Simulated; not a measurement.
# Formation energy and levels of the complex V_Be-P_C in Be2C (Fm-3m)

Aim: at which Fermi levels does V_Be-P_C in Be2C (Fm-3m) change its charge? The model is a cell of 81 host atoms with 1 site emptied and P put on another atom's site.

Program: an electronic-structure code. Level of theory: place-levels on PBE runs: charge-transition levels and formation energies with image-charge correction and potential alignment at the atomic sites. Results are calculated unless marked as measured.

## (1) Starting point

The cell holds 80 atoms: 53 Be, 26 C and 1 P. Cell: a = 9.182 Å, b = 9.182 Å, c = 9.182 Å, α = 60.0°, β = 60.0°, γ = 60.0°. It derives from Be2C (space group Fm-3m). Nearest the centre at fractional (0.375, 0.542, 0.375): P50 at 0.94 Å, Be13 at 1.79 Å, Be37 at 1.79 Å, Be10 at 1.79 Å, Be49 at 2.36 Å, Be46 at 2.36 Å, Be23 at 2.36 Å, C44 at 2.36 Å.

As a file:

```xyz
80
Lattice="0.0000 6.4926 6.4926 6.4926 0.0000 6.4926 6.4926 6.4926 0.0000" Properties=species:S:1:pos:R:3 pbc="T T T"
Be    3.2463    3.2463    3.2463
Be    1.0821    1.0821    1.0821
C     0.0000    0.0000    0.0000
Be    5.4105    5.4105    3.2463
Be    3.2463    3.2463    1.0821
C     2.1642    2.1642    0.0000
Be    7.5747    7.5747    3.2463
Be    5.4105    5.4105    1.0821
C     4.3284    4.3284    0.0000
Be    5.4105    3.2463    5.4105
Be    3.2463    1.0821    3.2463
C     2.1642    0.0000    2.1642
Be    7.5747    5.4105    5.4105
Be    5.4105    3.2463    3.2463
C     4.3284    2.1642    2.1642
Be    9.7389    7.5747    5.4105
Be    7.5747    5.4105    3.2463
C     6.4926    4.3284    2.1642
Be    7.5747    3.2463    7.5747
Be    5.4105    1.0821    5.4105
C     4.3284    0.0000    4.3284
Be    9.7389    5.4105    7.5747
Be    7.5747    3.2463    5.4105
C     6.4926    2.1642    4.3284
Be   11.9031    7.5747    7.5747
Be    9.7389    5.4105    5.4105
C     8.6568    4.3284    4.3284
Be    3.2463    5.4105    5.4105
Be    1.0821    3.2463    3.2463
C     0.0000    2.1642    2.1642
Be    5.4105    7.5747    5.4105
Be    3.2463    5.4105    3.2463
C     2.1642    4.3284    2.1642
Be    7.5747    9.7389    5.4105
Be    5.4105    7.5747    3.2463
C     4.3284    6.4926    2.1642
Be    5.4105    5.4105    7.5747
Be    3.2463    3.2463    5.4105
C     2.1642    2.1642    4.3284
Be    7.5747    7.5747    7.5747
C     4.3284    4.3284    4.3284
Be    9.7389    9.7389    7.5747
Be    7.5747    7.5747    5.4105
C     6.4926    6.4926    4.3284
Be    7.5747    5.4105    9.7389
Be    5.4105    3.2463    7.5747
C     4.3284    2.1642    6.4926
Be    9.7389    7.5747    9.7389
Be    7.5747    5.4105    7.5747
P     6.4926    4.3284    6.4926
Be   11.9031    9.7389    9.7389
Be    9.7389    7.5747    7.5747
C     8.6568    6.4926    6.4926
Be    3.2463    7.5747    7.5747
Be    1.0821    5.4105    5.4105
C     0.0000    4.3284    4.3284
Be    5.4105    9.7389    7.5747
Be    3.2463    7.5747    5.4105
C     2.1642    6.4926    4.3284
Be    7.5747   11.9031    7.5747
Be    5.4105    9.7389    5.4105
C     4.3284    8.6568    4.3284
Be    5.4105    7.5747    9.7389
Be    3.2463    5.4105    7.5747
C     2.1642    4.3284    6.4926
Be    7.5747    9.7389    9.7389
Be    5.4105    7.5747    7.5747
C     4.3284    6.4926    6.4926
Be    9.7389   11.9031    9.7389
Be    7.5747    9.7389    7.5747
C     6.4926    8.6568    6.4926
Be    7.5747    7.5747   11.9031
Be    5.4105    5.4105    9.7389
C     4.3284    4.3284    8.6568
Be    9.7389    9.7389   11.9031
Be    7.5747    7.5747    9.7389
C     6.4926    6.4926    8.6568
Be   11.9031   11.9031   11.9031
Be    9.7389    9.7389    9.7389
C     8.6568    8.6568    8.6568
```

The host's dielectric constants go in as inputs: 6.98 for the electrons alone, 14.93 with the ions, computed on the host (DFPT, PBE).

The cell's shortest repeat is 9.2 Å.

## (2) Charge states

A transition level is the Fermi level at which two charge states cost the same, so each charge needs its own total energy, at its own relaxed structure.

Random displacements of about 0.05 Å break the site symmetry at the start, so that the relaxation can reach a distorted minimum if there is one. Forces are taken at the zone centre alone. The cell holds 2 electrons more than the neutral one, with a uniform background that keeps it neutral on the whole. The electron count is odd, so at least one spin is unpaired; this run locks the moment at 1 μB.

One of the inputs; charge, spin and start change from state to state.

qm2_M1.relax/input.yaml

```yaml
crystal:
  lattice:
    - [0.0, 2.16419706, 2.16419706]
    - [2.16419706, 0.0, 2.16419706]
    - [2.16419706, 2.16419706, 0.0]
  atoms:
    - { symbol: Be, position: [0.75, 0.75, 0.75] }
    - { symbol: Be, position: [0.25, 0.25, 0.25] }
    - { symbol: C, position: [0.0, 0.0, 0.0] }
  supercell: [3, 3, 3]
  defects: [{ vacancy: 40 }, { substitution: { at: 50, symbol: P } }]
total_charge: -2
basis:
  ecutwfc: 420
  xc_grid: 2
hamiltonian:
  xc: pbe
kpoints:
  mp_grid: { grid: [1, 1, 1] }
magnetization:
  spin_polarized: true
  initial_magnetization: 1
  spin_locking: { lock_magnetization: hard }
scf:
  occupations: { method: fixed }
  max_iter: 60
output:
  forces: true
  charged_corrections:
    epsilon: 6.98
    static_epsilon: 14.93
    defect_position: [0.375, 0.541667, 0.375]
relax:
  f_tol: 0.02
  max_steps: 80
  random_displacement: { amplitude: 0.05, seed: 9409 }
checkpoint:
  write: "../qm2_M1.relax.run"
  compress: false
  write_wavefunctions: true
  write_every: 100000
```

Run with:

```console
$ dft run input.yaml --threads 2 --pin off --max-ram 3768MiB --backend cpu --events-out ev --progress --plain --runs-dir out
```

The relaxed structure is kept and the sampling changed to a 2×2×2 shifted mesh.

The run of this state that the levels use, under PBE:

qm2_M1.point/input.yaml

```yaml
crystal:
  checkpoint: "../qm2_M1.relax.run"
  host: checkpoint
total_charge: -2
basis:
  ecutwfc: 420
  xc_grid: 2
hamiltonian:
  xc: pbe
kpoints:
  mp_grid: { grid: [2, 2, 2], shift: [0.5, 0.5, 0.5] }
magnetization:
  spin_polarized: true
  initial_magnetization: 1
  spin_locking: { lock_magnetization: hard }
scf:
  occupations: { method: fermi_dirac, width: 0.01 }
  max_iter: 60
output:
  forces: true
  eigenvalues: true
  charged_corrections:
    epsilon: 6.98
    static_epsilon: 14.93
    defect_position: [0.375, 0.541667, 0.375]
  eigenstates: { localisation: true }
  populations: true
  efg: {}
checkpoint:
  read: "../qm2_M1.relax.run"
  write: "../qm2_M1.point.run"
  compress: false
  write_wavefunctions: false
  write_every: 100000
```

Relaxations under PBE at the zone centre alone; times on 2 threads of Arm Neoverse V1, shared host:

| charge | moment (μB) | occupations | outcome | steps | largest displacement against the far atoms (Å) | time |
| --- | --- | --- | --- | --- | --- | --- |
| −2 | 1 | fixed | converged | 9 | 0.20 | 95 s |
| −1 | 0 | fixed | converged | 5 | 0.20 | 24 s |
| −1 | 2 | fixed | converged | 12 | 0.21 | 2.3 min |
| 0 | 1 | fixed | converged | 10 | 0.20 | 1.7 min |
| +1 | 0 | fixed | not converged | - | - | 21 s |
| +1 | 0 | fermi-dirac | converged | 9 | 0.22 | 46 s |
| +1 | 2 | fixed | converged | 7 | 0.21 | 74 s |

Single points under PBE at a 2×2×2 shifted mesh; times on 2 threads of Arm Neoverse V1, shared host:

| charge | moment (μB) | occupations | outcome | time |
| --- | --- | --- | --- | --- |
| −2 | 1 | fermi-dirac | converged | 2.7 min |
| −1 | 0 | fermi-dirac | converged | 68 s |
| −1 | 2 | fermi-dirac | converged | 2.9 min |
| 0 | 1 | fermi-dirac | converged | 2.8 min |
| +1 | 0 | fermi-dirac | converged | 65 s |
| +1 | 2 | fermi-dirac | converged | 2.9 min |

Distances (Å) from the ideal centre to the nearest atoms after relaxation with PBE:

| charge | moment (μB) | 1. | 2. | 3. | 4. | 5. | 6. |
| --- | --- | --- | --- | --- | --- | --- | --- |
| −2 | 1 | P 0.84 | Be 1.93 | Be 1.94 | Be 1.94 | C 2.48 | C 2.48 |
| −1 | 0 | P 0.82 | Be 1.93 | Be 1.94 | Be 1.94 | C 2.48 | Be 2.48 |
| −1 | 2 | P 0.83 | Be 1.93 | Be 1.93 | Be 1.96 | C 2.47 | C 2.48 |
| 0 | 1 | P 0.81 | Be 1.93 | Be 1.94 | Be 1.95 | C 2.47 | Be 2.48 |
| +1 | 0 | P 0.81 | Be 1.92 | Be 1.93 | Be 1.97 | C 2.46 | C 2.48 |
| +1 | 2 | P 0.80 | Be 1.93 | Be 1.94 | Be 1.95 | C 2.48 | C 2.48 |

(Part 1 of 3 ends here.)

[Logs are printed without paths, hosts, clocks, repeated set-up lines and the standing remarks that a program may print on its own settings, such as how far it seeks lower states.]

[Hosts, paths, dates, database ids (printed as entryN), source tags and the programs' standing remarks are cut or masked in the printed files.]

[Where a table of states has a column of steps, it counts the stored structures, which are thinned; the runs took as many ionic steps or more.]

[A defect's name tells the site on which it was built; relaxed atoms can leave that site.]

[For some hosts the program warned that the k-mesh of the response run may be too coarse for force constants and the static dielectric constant; such warnings are not shown here.]
